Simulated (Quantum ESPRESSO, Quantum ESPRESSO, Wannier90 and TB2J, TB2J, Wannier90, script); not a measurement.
## FeCo: do exchange couplings predict the energies of magnetic orders?

Aim: exchange couplings of FeCo from a Wannier model, and a test of them on the energies of other orders.

Calculated with Quantum ESPRESSO, Wannier90 and TB2J; PBE, plane waves, collinear spins.

Report form: the programs' logs are mostly left out.

### 1. Starting point

It takes space group Cmmm (No. 65, orthorhombic). The conventional cell has a = 2.833 Å, b = 4.014 Å, c = 3.995 Å, α = 90.00°, β = 90.00°, γ = 90.00°. Fe has 4 Co at 2.45 Å and 4 Fe at 2.46 Å nearest. Nearest to Co lie 4 Fe at 2.45 Å and 4 Co at 2.46 Å. Farther neighbours are not listed.

The cell is taken from the Materials Project. The cell comes from a database of computed structures and need not be a phase that has been made.

### 2. The magnetic state

Isotropic couplings come from the two spin channels of a collinear state, so this run has no spin–orbit coupling. It also sets the energy scale for the windows.

Starting order: parallel moments.

The input, scf.in:

```
&control
  calculation = 'scf', prefix = 'w', outdir = './tmp', pseudo_dir = './pseudo'
/
&system
  ibrav = 0, nat = 2, ntyp = 2
  ecutwfc = 66
  occupations = 'smearing', smearing = 'gauss', degauss = 0.009996
  nbnd = 29
  nspin = 2
  starting_magnetization(1) = 0.262
  starting_magnetization(2) = 0.176
/
&electrons
  conv_thr = 1e-09, mixing_beta = 0.4, mixing_mode = 'plain', electron_maxstep = 100
/
CELL_PARAMETERS angstrom
 1.41672541 -2.00724855 0.00000000
 1.41672541 2.00724855 0.00000000
 0.00000000 0.00000000 3.99452023
ATOMIC_SPECIES
 Fe 1.0 Fe.upf
 Co 1.0 Co.upf
ATOMIC_POSITIONS crystal
 Fe 0.50000000 0.50000000 0.50000000
 Co 0.00000000 0.00000000 0.00000000
K_POINTS automatic
 9 9 5 0 0 0
```

On the command line:

```bash
> OMP_NUM_THREADS=1 mpirun -n 4 pw.x -nk 4 -in scf.in > scf.out
```

Wall time 17 s (4 MPI ranks of Arm Neoverse V2, shared host); 68 s of CPU time.

Read from the output:

- Fermi energy: 18.78 eV
- magnetization: 4.34 μB
- absolute magnetization: 4.66 μB

Spin moment in the sphere by atom:

```tsv
atom	spin moment in the sphere (μB)
Fe1	2.65
Co2	1.82
```

The run ends ferromagnetic, in the typed pattern.

### 3. Non-self-consistent run

This interface needs every point of a uniform mesh, without symmetry, and many empty states for the outer window.

The input, nscf.in:

```
&control
  calculation = 'nscf', prefix = 'w', outdir = './tmp', pseudo_dir = './pseudo', verbosity = 'low'
/
&system
  ibrav = 0, nat = 2, ntyp = 2
  ecutwfc = 66
  occupations = 'smearing', smearing = 'gauss', degauss = 0.009996
  nbnd = 46
  nspin = 2
  starting_magnetization(1) = 0.262
  starting_magnetization(2) = 0.176
  nosym = .true., noinv = .true.
/
&electrons
  conv_thr = 1e-09, mixing_beta = 0.4, mixing_mode = 'plain', electron_maxstep = 100, diago_full_acc = .true.
/
CELL_PARAMETERS angstrom
 1.41672541 -2.00724855 0.00000000
 1.41672541 2.00724855 0.00000000
 0.00000000 0.00000000 3.99452023
ATOMIC_SPECIES
 Fe 1.0 Fe.upf
 Co 1.0 Co.upf
ATOMIC_POSITIONS crystal
 Fe 0.50000000 0.50000000 0.50000000
 Co 0.00000000 0.00000000 0.00000000
K_POINTS crystal
144
 0.0000000000 0.0000000000 0.0000000000 0.00694444
 0.0000000000 0.0000000000 0.2500000000 0.00694444
 0.0000000000 0.0000000000 0.5000000000 0.00694444
 ... (the rest of the uniform mesh)
```

On the command line:

```bash
> OMP_NUM_THREADS=1 mpirun -n 4 pw.x -nk 4 -in nscf.in > nscf.out
```

Elapsed: 33 s, on 4 MPI ranks; 2.2 min of CPU time.

### 4. The interface to Wannier90, spin up

Overlaps and projections are written for Wannier90; the same call with spin_component = 'down' serves the other channel.

The input, pw2wan.in:

```
&inputpp
  outdir = './tmp', prefix = 'w', seedname = 'w_up'
  write_mmn = .true., write_amn = .true., spin_component = 'up'
/
```

On the command line:

```bash
> OMP_NUM_THREADS=1 mpirun -n 4 pw2wannier90.x -in pw2wan.in > pw2wannier90_up.out
```

Run time: 12 s. Hardware: 4 MPI ranks; 46 s of CPU time.

### 5. Subspace and localisation, spin up

Wannier90 first disentangles the subspace, then fixes the gauge.

The input, w_up.win:

```
num_wann = 18
num_bands = 38
exclude_bands = 1-8
dis_win_max = 69.56
dis_froz_max = 21.78
dis_num_iter = 200
dis_conv_tol = 1e-7
dis_mix_ratio = 0.8
num_iter = 100
conv_tol = 1e-6
conv_window = 4
num_print_cycles = 50
guiding_centres = true
write_hr = true
write_xyz = true
begin projections
f=0.500000,0.500000,0.500000:s;p;d
f=0.000000,0.000000,0.000000:s;p;d
end projections
begin unit_cell_cart
ang
 1.41672541 -2.00724855 0.00000000
 1.41672541 2.00724855 0.00000000
 0.00000000 0.00000000 3.99452023
end unit_cell_cart
begin atoms_frac
Fe 0.50000000 0.50000000 0.50000000
Co 0.00000000 0.00000000 0.00000000
end atoms_frac
mp_grid = 6 6 4
begin kpoints
 0.0000000000 0.0000000000 0.0000000000
 0.0000000000 0.0000000000 0.2500000000
 0.0000000000 0.0000000000 0.5000000000
 ... (the rest of the uniform mesh)
end kpoints
```

On the command line:

```bash
> OMP_NUM_THREADS=1 mpirun -n 4 wannier90.x w_up > wannier90_up.out
```

Read from the output:

```
gauge-invariant spread : 9.598 Å²
diagonal spread        : 0.009878 Å²
off-diagonal spread    : 3.480 Å²
total spread           : 13.09 Å²
```

Interpolated by postw90 (geninterp) along a path through the zone, the model misses the run's bands near the Fermi energy by 15 meV r.m.s. (78 meV at most).

### 6. Subspace and localisation, spin down

w_dn.win is the same file as w_up.win; the overlaps are those of the other spin channel.

On the command line:

```bash
> OMP_NUM_THREADS=1 mpirun -n 4 wannier90.x w_dn > wannier90_dn.out
```

Numbers from this step:

```yaml
gauge_invariant_spread: 9.918 Å²
diagonal_spread: 0.007450 Å²
off_diagonal_spread: 3.199 Å²
total_spread: 13.13 Å²
```

Interpolated by postw90 (geninterp) along a path through the zone, the model misses the run's bands near the Fermi energy by 11 meV r.m.s. (51 meV at most).

### 7. Couplings by TB2J, mesh 11×11×7

TB2J builds Green's functions from the two spin models and rotates the on-site exchange splitting of each magnetic atom.

On the command line:

```bash
> OMP_NUM_THREADS=1 wann2J.py --posfile POSCAR --efermi 18.7794 --kmesh 11 11 7 --elements Co Fe --prefix_up w_up --prefix_down w_dn --emin -10.2 --nz 60 --rcut 8 --np 1 --output_path TB2J_results > tb2j.out
```

The first shells (meV; mean, least and largest); the sums below use all pairs:

```tsv
pair	distance (Å)	pairs	mean	least	largest
Co-Fe	2.449	8	74.7	17.3	136
Fe-Fe	2.457	4	1.93	-0.264	4.12
Co-Co	2.457	4	3.84	-13.0	20.6
Co-Fe	2.832	8	12.0	-4.00	21.8
Fe-Fe	2.833	2	-11.7	-11.7	-11.7
Co-Co	2.833	2	70.9	70.9	70.9
Fe-Fe	3.995	2	12.0	12.0	12.0
Co-Co	3.995	2	-10.4	-10.4	-10.4
```

A run on the coarser mesh 7×7×5 gave 75.7 meV for the first shell, close to this value; farther shells can move more.

### 8. Order with parallel moments ++

Each order is converged on its own, with no rigid moments, to test what the couplings predict.

The input, order.in:

```
&control
  calculation = 'scf', prefix = 'w', outdir = './tmp', pseudo_dir = './pseudo'
/
&system
  ibrav = 0, nat = 2, ntyp = 2
  ecutwfc = 66
  occupations = 'smearing', smearing = 'gauss', degauss = 0.009996
  nspin = 2
  starting_magnetization(1) = 0.262
  starting_magnetization(2) = 0.176
/
&electrons
  conv_thr = 1e-07, mixing_beta = 0.25, mixing_mode = 'local-TF', electron_maxstep = 100
/
CELL_PARAMETERS angstrom
 1.41672541 -2.00724855 0.00000000
 1.41672541 2.00724855 0.00000000
 0.00000000 0.00000000 3.99452023
ATOMIC_SPECIES
 Fe 1.0 Fe.upf
 Co 1.0 Co.upf
ATOMIC_POSITIONS crystal
 Fe 0.50000000 0.50000000 0.50000000
 Co 0.00000000 0.00000000 0.00000000
K_POINTS automatic
 13 13 8 0 0 0
```

On the command line:

```bash
> OMP_NUM_THREADS=1 mpirun -n 4 pw.x -nk 4 -in order.in > order.out
```

Wall time 35 s (4 MPI ranks); 2.3 min of CPU time.

The typed signs were kept, and the largest moment is 2.69 μB.

### 9. Order antiferro q=(0,1/2,0) +−+−

The next order is run with the same settings on a mesh of roughly like spacing.

The input, order.in:

```
&control
  calculation = 'scf', prefix = 'w', outdir = './tmp', pseudo_dir = './pseudo'
/
&system
  ibrav = 0, nat = 4, ntyp = 4
  ecutwfc = 66
  occupations = 'smearing', smearing = 'gauss', degauss = 0.009996
  nspin = 2
  starting_magnetization(1) = 0.262
  starting_magnetization(2) = -0.262
  starting_magnetization(3) = 0.176
  starting_magnetization(4) = -0.176
/
&electrons
  conv_thr = 1e-07, mixing_beta = 0.25, mixing_mode = 'local-TF', electron_maxstep = 100
/
CELL_PARAMETERS angstrom
 1.41672541 -2.00724855 0.00000000
 2.83345082 4.01449710 0.00000000
 0.00000000 0.00000000 3.99452023
ATOMIC_SPECIES
 Fe1 1.0 Fe.upf
 Fe2 1.0 Fe.upf
 Co1 1.0 Co.upf
 Co2 1.0 Co.upf
ATOMIC_POSITIONS crystal
 Fe1 0.50000000 0.25000000 0.50000000
 Fe2 0.50000000 0.75000000 0.50000000
 Co1 0.00000000 0.00000000 0.00000000
 Co2 0.00000000 0.50000000 0.00000000
K_POINTS automatic
 13 7 8 0 0 0
```

Elapsed: 3.4 min, on 4 MPI ranks.

The typed signs were kept, and the largest moment is 2.49 μB.

### 10. Order antiferro q=(1/2,1/2,1/2) +−+−

This run holds the same structure in another cell (a 2.457 → 4.914 Å, b 4.914 → 2.833 Å, c 3.995 → 4.690 Å, α 90.0 → 72.4°, β 90.0 → 58.4°, γ 109.6 → 54.8°).

Changes to order.in since step 9:

```diff
@@ -17,5 +17,5 @@
 CELL_PARAMETERS angstrom
- 1.41672541 -2.00724855 0.00000000
- 2.83345082 4.01449710 0.00000000
- 0.00000000 0.00000000 3.99452023
+ 2.83345082 -4.01449710 0.00000000
+ 2.83345082 0.00000000 0.00000000
+ 1.41672541 -2.00724855 3.99452023
 ATOMIC_SPECIES
@@ -26,7 +26,7 @@
 ATOMIC_POSITIONS crystal
- Fe1 0.50000000 0.25000000 0.50000000
- Fe2 0.50000000 0.75000000 0.50000000
+ Fe1 0.75000000 0.50000000 0.50000000
+ Fe2 0.25000000 0.50000000 0.50000000
  Co1 0.00000000 0.00000000 0.00000000
- Co2 0.00000000 0.50000000 0.00000000
+ Co2 0.50000000 0.00000000 0.00000000
 K_POINTS automatic
- 13 7 8 0 0 0
+ 8 16 16 0 0 0
```

The job ended after 8.3 min (4 MPI ranks; 33 min of CPU time).

The typed signs were kept, and the largest moment is 2.54 μB.

### 11. Prediction against energy

With E = −Σ J e·e over ordered pairs, the couplings give each order's energy by summing J times the product of the signs. Wavevectors q are fractions of the reciprocal vectors of the primitive cell. Both columns are counted from the first order, in meV a magnetic atom.

```tsv
order	largest moment (μB)	self-consistent	from the couplings
ferro ++	2.69	0.0	0.0
antiferro q=(0,1/2,0) +−+−	2.49	263.3	510.1
antiferro q=(1/2,1/2,1/2) +−+−	2.54	348.2	279.4
```

### 12. Outcome

```
energy of antiferro q=(0,1/2,0) +−+− above the first order     : 263.3 meV self-consistent, 510.1 meV from the couplings
energy of antiferro q=(1/2,1/2,1/2) +−+− above the first order : 348.2 meV self-consistent, 279.4 meV from the couplings
```

In words: For antiferro q=(0,1/2,0) +−+− the couplings predict 510.1 meV and the self-consistent runs give 263.3 meV, a ratio of 1.94. For antiferro q=(1/2,1/2,1/2) +−+− the couplings predict 279.4 meV and the self-consistent runs give 348.2 meV, a ratio of 0.80. Of the orders run, ferro ++ lies lowest. Bonds that symmetry makes equal differ by up to 87 % of the largest coupling, so the Wannier model or TB2J's handling of it breaks the symmetry, and the couplings are unreliable; the predicted energies can change with the choice among symmetry-equal directions of an order. The couplings reach to 8.0 Å, describe small rotations about one state, and rest on the on-site splitting alone; TB2J also has known faults with misplaced Wannier centres. Other orders than these were not tried. The cell comes from a database of computed structures and need not be a phase that has been made.

[Logs and program files are shortened in this print: banners, set-up blocks, solver, clock and traceback lines can be left out without a mark of their own.]

[Logs are printed without paths, hosts, clocks, repeated set-up lines and the standing remarks that a program may print on its own settings, such as how far it seeks lower states.]

[Hosts, paths, dates, database ids (printed as entryN), source tags and the programs' standing remarks are cut or masked in the printed files.]

[Where a cell is said to come from a database of computed structures, the database is the Materials Project.]

[Lattice constants of own cells that a recipe calls measured were typed without a cited source.]

[This study's Quantum ESPRESSO runs used version 7.5.]
